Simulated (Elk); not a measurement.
# SrMn2P2: spin-resolved bands and density of states

Wanted: the exchange-split electronic structure of SrMn2P2.

Program: Elk 11.2.3 (patched build). Level of theory: PBE; all-electron APW+lo, Dirac cores, scalar-relativistic bands. Results are calculated unless marked as measured.

### 1. Set-up

It takes space group P-3m1 (No. 164, trigonal). The conventional cell has a = 3.852 Å, b = 3.852 Å, c = 7.126 Å, α = 90.00°, β = 90.00°, γ = 120.00°. Sr has 6 P at 3.06 Å nearest. Nearest to Mn lie 4 P at 2.27 to 2.32 Å. Nearest to P lie 4 Mn at 2.27 to 2.32 Å and 3 Sr at 3.06 Å. Farther neighbours are not listed.

The cell comes from a database of computed structures and need not be the stable phase.

### 2. The magnetic state

Bands and densities of states are read from a converged potential, so the magnetic state comes first.

This is the lowest of the starts that converged (antiferro +-).

The last three numbers of an atom's line are a seed field in its sphere. It points against the wanted moment and shrinks by the factor reducebf each loop.

File elk.in:

```
tasks
  0

xctype
  20

reducebf
  0.5

epsengy
  1e-05

maxscl
  100

rgkmax
  7.0

nempty
  12

swidth
  0.003

lmaxi
  3

spinpol
  .true.

sppath
  './'

avec
  7.27870795991 0.00000000000 0.00000000000
  -3.63935397995 6.30354600004 0.00000000000
  0.00000000000 0.00000000000 13.46571026337

atoms
  3
  'Sr.in'
  1
  0.0000000000 0.0000000000 0.0000000000   0.000000 0.000000 0.000000
  'Mn.in'
  2
  0.6666666700 0.3333333300 0.3877740000   0.000000 0.000000 -0.175000
  0.3333333300 0.6666666700 0.6122260000   0.000000 0.000000 0.175000
  'P.in'
  2
  0.6666666700 0.3333333300 0.7059410000   0.000000 0.000000 0.000000
  0.3333333300 0.6666666700 0.2940590000   0.000000 0.000000 0.000000

ngridk
  8 8 4
```

Command:

```
OMP_NUM_THREADS=2 elk
```

Numbers of over 12 decimals in the logs are rounded to 6 here.

The program printed:

```text
Warning(gndstate): core states of species 3 leak from the muffin-tin :   0.8808549575E-03

--- INFO.OUT ---
┌─────────────────────────┐
│ Elk code version 11.2.3 │
└─────────────────────────┘

All units are atomic (Hartree, Bohr, etc.)

┌─────────────────────────────────────────────────┐
│ Ground-state run starting from atomic densities │
└─────────────────────────────────────────────────┘

Lattice vectors :
   7.278707960       0.000000000       0.000000000
  -3.639353980       6.303546000       0.000000000
   0.000000000       0.000000000       13.46571026

Species : 1 (Sr)
 parameters loaded from : Sr.in
 name : strontium
 nuclear charge    :   -38.00000000
 electronic charge :    38.00000000
 atomic mass :    159721.4892
 muffin-tin radius :    2.600000000
 number of radial points in muffin-tin :   1193
 inner part over the whole radius :   0.9909106339E-02
 number on inner part of muffin-tin    :    847
 approximate nuclear radius :   0.8067967193E-04
 number of mesh points to nuclear radius :    415
 atomic positions (lattice), magnetic fields (Cartesian) :
  1 :   0.00000000  0.00000000  0.00000000    0.00000000  0.00000000  0.00000000

Species : 2 (Mn)
 parameters loaded from : Mn.in
 name : manganese
 nuclear charge    :   -25.00000000
 electronic charge :    25.00000000
 atomic mass :    100145.9370
 muffin-tin radius :    2.209223289
 number of radial points in muffin-tin :    993
 inner part over the whole radius :   0.9885921301E-02
 number on inner part of muffin-tin    :    698
 approximate nuclear radius :   0.7074591925E-04
 number of mesh points to nuclear radius :    332
 atomic positions (lattice), magnetic fields (Cartesian) :
  1 :  -0.33333333  0.33333333  0.38777400    0.00000000  0.00000000 -0.17500000
  2 :   0.33333333 -0.33333333 -0.38777400    0.00000000  0.00000000  0.17500000

Species : 3 (P)
 parameters loaded from : P.in
 name : phosphorus
 nuclear charge    :   -15.00000000
 electronic charge :    15.00000000
 atomic mass :    56461.71230
 muffin-tin radius :    2.025121348
 number of radial points in muffin-tin :    793
 inner part over the whole radius :   0.9854957698E-02
 number on inner part of muffin-tin    :    552
 approximate nuclear radius :   0.6081821256E-04
 number of mesh points to nuclear radius :    250
 atomic positions (lattice), magnetic fields (Cartesian) :
  1 :  -0.33333333  0.33333333 -0.29405900    0.00000000  0.00000000  0.00000000
  2 :   0.33333333 -0.33333333  0.29405900    0.00000000  0.00000000  0.00000000

Total number of atoms per unit cell :    5
Total muffin-tin volume :    233.5312778
 ratio of muffin-tin to unit cell volume :   0.3779867435

Spin treatment :
 spin-polarised
 global magnetic field (Cartesian) :    0.000000000       0.000000000       0.000000000
 collinear magnetisation in z-direction

Number of Bravais lattice symmetries :   24
Number of crystal symmetries         :   12
Crystal has inversion symmetry
Real symmetric eigensolver will be used

k-point grid :      8     8     4
k-point offset :    0.000000000       0.000000000       0.000000000
k-point set is reduced with full crystal symmetry group
Total number of k-points :       35

Muffin-tin radius times maximum |G+k| :    7.000000000
 using average radius
Maximum |G+k| for APW functions       :    3.162072684
Maximum (1/2)|G+k|²                   :    4.999351829
Maximum |G| for potential and density :    12.00000000
Constant for pseudocharge density :    8
 order of it for each species :   15  15  15
 order of it for pair densities of each species (exact exchange by exxq0 0: 15) :   13  10   7
Radial integration step length :    1

G-vector grid sizes :     28    28    54
Number of G-vectors :    17979

Maximum angular momentum used for
 APW functions            :    8
 outer part of muffin-tin :    6
 inner part of muffin-tin :    3

Number of empty states         :     60
Total number of valence states :    172
Total number of core states    :     68

Third-order local-orbitals added for an l without core states : T
Total number of local-orbitals :     64

Exchange-correlation functional :     20     0     0
 Perdew-Burke-Ernzerhof, Phys. Rev. Lett. 77, 3865 (1996)
 gradient requirement :    1
 generalised gradient approximation (GGA)

Smearing type :    3
 Fermi-Dirac
Smearing width :   0.3000000000E-02
Effective electronic temperature (K) :    947.3250744

Mixing type :    3
 Broyden mixing, J. Phys. A: Math. Gen. 17, L317 (1984)

Kohn-Sham potential initialised from atomic data

┌──────────────────────────────┐
│ Self-consistent loop started │
└──────────────────────────────┘

┌─────────────────┐
│ Loop number : 1 │
└─────────────────┘

Energies :
 Fermi                       :     0.161213
 sum of occupied eigenvalues :     -3605.3794391086
 electron kinetic            :      6308.5606665519
 core electron kinetic       :      6006.1732692414
 Coulomb                     :     -12234.660164327
 Coulomb potential           :     -9566.5374090931
 nuclear-nuclear             :     -836.49162167541
 electron-nuclear            :     -13249.522574184
 Hartree                     :      1851.3540315328
 Madelung                    :     -7451.3914597802
 xc potential                :     -347.17352534893
 xc effective B-field        :    -0.225863
 external B-field            :      0.000000
 exchange                    :     -251.26569233371
 correlation                 :     -5.376121
 electron entropic           :    -0.30708258142363E-02
 total energy                :     -6182.7443822975
 (external B-field energy excluded from total)

Density of states at Fermi energy :    108.7018684
 (states/Hartree/unit cell)

Estimated indirect band gap :   0.2173045491E-02
 from k-point 10 to k-point 9
Estimated direct band gap   :   0.2028401114E-01
 at k-point 10

Charges :
 core                        :    68.00000000
 valence                     :    50.00000000
 interstitial                :    8.690718846
 muffin-tins (core leakage)
  species : 1 (Sr)
   atom 1                    :    35.91015275     (  0.2902403397E-04)
  species : 2 (Mn)
   atom 1                    :    23.66869088     ( -0.2199023044E-06)
   atom 2                    :    23.66869088     ( -0.2199023044E-06)
  species : 3 (P)
   atom 1                    :    13.03087332     (  0.8911063930E-03)
   atom 2                    :    13.03087332     (  0.8911063930E-03)
 total in muffin-tins        :    109.3092812
 total calculated charge     :    117.9979615
 total charge                :    118.0000000
 error                       :   0.2038525861E-02

Moments :
 interstitial                :   0.1812027208E-15
 muffin-tins
  species : 1 (Sr)
   atom 1                    :  -0.4371297560E-21
  species : 2 (Mn)
   atom 1                    :    2.398469440
   atom 2                    :   -2.398469440
  species : 3 (P)
   atom 1                    :   0.1725191204E-01
   atom 2                    :  -0.1725191204E-01
 total in muffin-tins        :  -0.8881784197E-15
 total moment                :  -0.7069756989E-15

[... earlier loops left out ...]

┌──────────────────┐
│ Loop number : 24 │
└──────────────────┘

Energies :
 Fermi                       :     0.279930
 sum of occupied eigenvalues :     -3593.5646422241
 electron kinetic            :      6308.4968771780
 core electron kinetic       :      6005.4276028660
 Coulomb                     :     -12233.492028244
 Coulomb potential           :     -9569.0033529955
 nuclear-nuclear             :     -836.49162167541
 electron-nuclear            :     -13244.603036446
 Hartree                     :      1847.6026298781
 Madelung                    :     -7448.9903517458
 xc potential                :     -332.77932877102
 xc effective B-field        :    -0.278837
 external B-field            :      0.000000
 exchange                    :     -251.09414463278
 correlation                 :     -5.375556
 electron entropic           :    -0.29562352153388E-02
 total energy                :     -6181.4678076936
 (external B-field energy excluded from total)

Density of states at Fermi energy :    103.1184195
 (states/Hartree/unit cell)

Estimated indirect band gap :   0.3471179876E-02
 from k-point 8 to k-point 9
Estimated direct band gap   :   0.1339181744E-01
 at k-point 3

Charges :
 core                        :    68.00000000
 valence                     :    50.00000000
 interstitial                :    9.016227173
 muffin-tins (core leakage)
  species : 1 (Sr)
   atom 1                    :    36.04640003     (  0.2855493873E-04)
  species : 2 (Mn)
   atom 1                    :    23.51699292     ( -0.2199034768E-06)
   atom 2                    :    23.51699292     ( -0.2199034768E-06)
  species : 3 (P)
   atom 1                    :    12.95169348     (  0.8808549575E-03)
   atom 2                    :    12.95169348     (  0.8808549575E-03)
 total in muffin-tins        :    108.9837728
 total calculated charge     :    117.9979966
 total charge                :    118.0000000
 error                       :   0.2003374774E-02

Moments :
 interstitial                :  -0.5978908158E-16
 muffin-tins
  species : 1 (Sr)
   atom 1                    :  -0.6378939799E-21
  species : 2 (Mn)
   atom 1                    :    2.658825910
   atom 2                    :   -2.658825910
  species : 3 (P)
   atom 1                    :   0.2793249841E-01
   atom 2                    :  -0.2793249841E-01
 total in muffin-tins        :  -0.4440892099E-15
 total moment                :  -0.5038782914E-15

┌──────────────────────────────┐
│ Self-consistent loop stopped │
└──────────────────────────────┘

Warning : core states of species 3 leak from the muffin-tin :   0.8808549575E-03

Wrote STATE.OUT
```

Elapsed: 7.7 min, on 2 threads of Arm Neoverse V2, shared host; peak memory 0.29 GiB; 15 min of CPU time.

Spin moment in the muffin-tin sphere by atom:

```tsv
atom	spin moment in the muffin-tin sphere (μB)
Sr1	0.00
Mn2	2.66
Mn3	-2.66
P4	0.03
P5	-0.03
```

Read from the output:

- density of states at the Fermi level: 3.790 states/eV/cell
- moment between the spheres: 0 μB
- magnetization: 0 μB
- final state: antiferromagnetic

### 3. Levels along a path and on the mesh

The potential is kept. Point names follow a standard table for this cell's lattice and can differ from other conventions. The density of states is interpolated from the levels on the mesh (so its value at the Fermi level can differ from the smeared one of the ground-state run), and the bands are solved anew along a path of special points.

Edit elk.in of step 2 so:

```diff
@@ -1,3 +1,5 @@
 tasks
-  0
+  10
+  20
+  15
 
@@ -45,4 +47,4 @@
   2
-  0.6666666700 0.3333333300 0.3877740000   0.000000 0.000000 -0.175000
-  0.3333333300 0.6666666700 0.6122260000   0.000000 0.000000 0.175000
+  0.6666666700 0.3333333300 0.3877740000   0.000000 0.000000 -0.000175
+  0.3333333300 0.6666666700 0.6122260000   0.000000 0.000000 0.000175
   'P.in'
@@ -54 +56,15 @@
   8 8 4
+
+wplot
+  300 60 1
+  -0.35000 0.25000
+
+plot1d
+  7 84
+  0.00000000 0.00000000 0.00000000
+  0.50000000 0.00000000 0.00000000
+  0.33333333 0.33333333 0.00000000
+  0.00000000 0.00000000 0.00000000
+  0.00000000 0.00000000 0.50000000
+  0.50000000 0.00000000 0.50000000
+  0.33333333 0.33333333 0.50000000
```

Command:

```
OMP_NUM_THREADS=2 elk
```

The program printed:

```text
┌─────────────────────────────────┐
│ Elk code version 11.2.3 started │
└─────────────────────────────────┘

Info(readinput): the functional depends on the density's gradient
 muffin-tin radial points multiplied by    2.00000
 (not where nrmtscf is given)

┌───────────────────┐
│ Current task : 10 │
└───────────────────┘
Info(checkmt): changed muffin-tin radius of species 2 (Mn) from   2.4000 to   2.2092
Info(checkmt): changed muffin-tin radius of species 3 (P) from   2.2000 to   2.0251

Info(writedos):
 Total density of states written to TDOS.OUT

 Partial density of states written to PDOS_Sss_Aaaaa.OUT
 for all species and atoms

 Spin-quantisation axis :    0.000000000       0.000000000       1.000000000

 Eigenvalues of a random matrix symmetrised with the site
 symmetries in the Yₗₘ basis written to ELMIREP.OUT for all
 species and atoms. Degenerate eigenvalues correspond to
 irreducible representations of each site symmetry group

 Interstitial density of states written to IDOS.OUT

 Fermi energy is at zero in plots

 DOS units are states/Hartree/unit cell

┌───────────────────┐
│ Current task : 20 │
└───────────────────┘

Info(bandstr):
 Band structure plot written to BAND.OUT

 Fermi energy is at zero in plot

 Vertex location lines written to BANDLINES.OUT

┌───────────────────┐
│ Current task : 15 │
└───────────────────┘

Info(writelsj):
 muffin-tin L, S and J expectation values written to LSJ.OUT

┌──────────────────┐
│ Elk code stopped │
└──────────────────┘
```

Wall time 2.3 min (2 threads); peak memory 0.42 GiB.

Electronic bands along the path, in eV, zero at the Fermi level; # counts the bands kept:

```tsv
point	up #10	up #11	up #12	up #13	down #10	down #11	down #12	down #13
Γ	0.36	0.36	1.47	1.72	0.36	0.36	1.47	1.72
0.47 of the way	-0.50	-0.15	0.22	1.40	-0.49	-0.15	0.22	1.40
M	-0.95	-0.93	-0.21	0.64	-0.95	-0.93	-0.21	0.64
halfway	-1.16	-0.87	-0.02	0.42	-1.16	-0.87	-0.02	0.42
K	-1.31	-0.98	0.09	0.34	-1.31	-0.98	0.09	0.34
halfway	-0.76	-0.40	0.13	1.18	-0.76	-0.40	0.13	1.18
Γ	0.36	0.36	1.47	1.72	0.36	0.36	1.47	1.72
0.56 of the way	0.31	0.31	1.01	1.72	0.31	0.31	1.01	1.72
A	0.26	0.26	0.84	1.72	0.26	0.26	0.84	1.72
0.47 of the way	-0.59	-0.11	0.65	1.16	-0.59	-0.11	0.65	1.16
L	-1.12	-0.86	0.41	0.50	-1.12	-0.86	0.41	0.50
halfway	-1.19	-0.96	0.15	0.59	-1.19	-0.96	0.15	0.59
H	-1.34	-1.05	0.01	0.70	-1.34	-1.05	0.01	0.70
```

The density of states has structure finer than the step of the table below, so its rows give means over 0.5 eV, whole bins alone (the curve runs from -9.52 to 6.75 eV). Peaks (eV: height): up = down -4.79: 4.40, -3.65: 4.59, -3.27: 5.18, -1.96: 5.71; Sr1 p up = Sr1 p down -4.79: 0.0416, -3.65: 0.055, -3.27: 0.0477, 4.30: 0.0376; Mn2 d up -3.65: 1.40, -3.27: 1.22, -1.96: 2.90, -0.82: 1.58; Mn2 d down 0.11: 1.55, 0.60: 1.30, 0.98: 2.04, 1.41: 1.57; P4 p up -4.79: 0.498, -3.65: 0.543, -3.27: 0.834, -2.94: 0.659.

Density of states against energy, zero at the Fermi level; means over each step; values in states/eV/cell:

```tsv
energy (eV)	up = down	Sr1 p up = Sr1 p down	Mn2 d up	Mn2 d down	P4 p up	P4 p down
-6.0	0	0	0	0	0	0
-5.5	0.106	3.1e-4	0.00689	0.00319	0.00763	0.0165
-5.0	2.54	0.0185	0.278	0.0844	0.236	0.339
-4.5	1.24	0.0108	0.231	0.0492	0.117	0.157
-4.0	1.75	0.0117	0.487	0.0844	0.175	0.228
-3.5	3.46	0.0329	1.03	0.188	0.420	0.405
-3.0	2.89	0.0250	0.655	0.255	0.507	0.228
-2.5	0.312	8.9e-4	0.213	0.0124	0.00804	0.00725
-2.0	3.50	0.0138	1.84	0.404	0.195	0.0641
-1.5	1.47	0.00982	0.794	0.149	0.0540	0.0280
-1.0	2.58	0.0133	1.20	0.407	0.0389	0.114
-0.5	1.48	0.00404	0.597	0.381	0.0107	0.0833
0.0	1.82	0.00565	0.298	0.868	0.0111	0.0437
0.5	1.53	0.00684	0.162	0.803	0.0144	0.0273
1.0	2.55	0.00813	0.230	1.45	0.0327	0.0660
1.5	2.29	0.00770	0.255	1.08	0.0485	0.114
2.0	0.917	0.00356	0.108	0.445	0.0395	0.0287
2.5	1.44	0.00574	0.142	0.698	0.0987	0.0555
3.0	0.858	0.00443	0.0574	0.242	0.0559	0.0326
3.5	1.04	0.00853	0.0814	0.196	0.0541	0.0463
4.0	1.32	0.0182	0.0820	0.200	0.0614	0.0630
4.5	0.901	0.0236	0.0541	0.122	0.0369	0.0368
5.0	0.931	0.00642	0.0334	0.0640	0.0237	0.0243
5.5	2.09	0.0159	0.0970	0.175	0.0409	0.0423
6.0	2.20	0.0225	0.0849	0.196	0.0487	0.0520
```

### 4. What came out

```yaml
state: antiferromagnetic
largest_moment: 2.66 μB
```

Right at the Fermi level (the table gives means over its steps) the density of states is 2.2 states/eV a cell for spin up and 2.2 for spin down. Within the window shown, the centres of the Mn2 d states of the two spins lie 2.4 eV apart, a rough measure of the splitting of the spins. The state is the lowest of the starts that converged. These are Kohn–Sham levels without spin–orbit coupling.

[Logs and program files are shortened in this print: banners, set-up blocks, solver, clock and traceback lines can be left out without a mark of their own.]

[Logs are printed without paths, hosts, clocks, repeated set-up lines and the standing remarks that a program may print on its own settings, such as how far it seeks lower states.]

[Hosts, paths, dates, database ids (printed as entryN), source tags and the programs' standing remarks are cut or masked in the printed files.]

[Where a cell is said to come from a database of computed structures, the database is the Materials Project.]
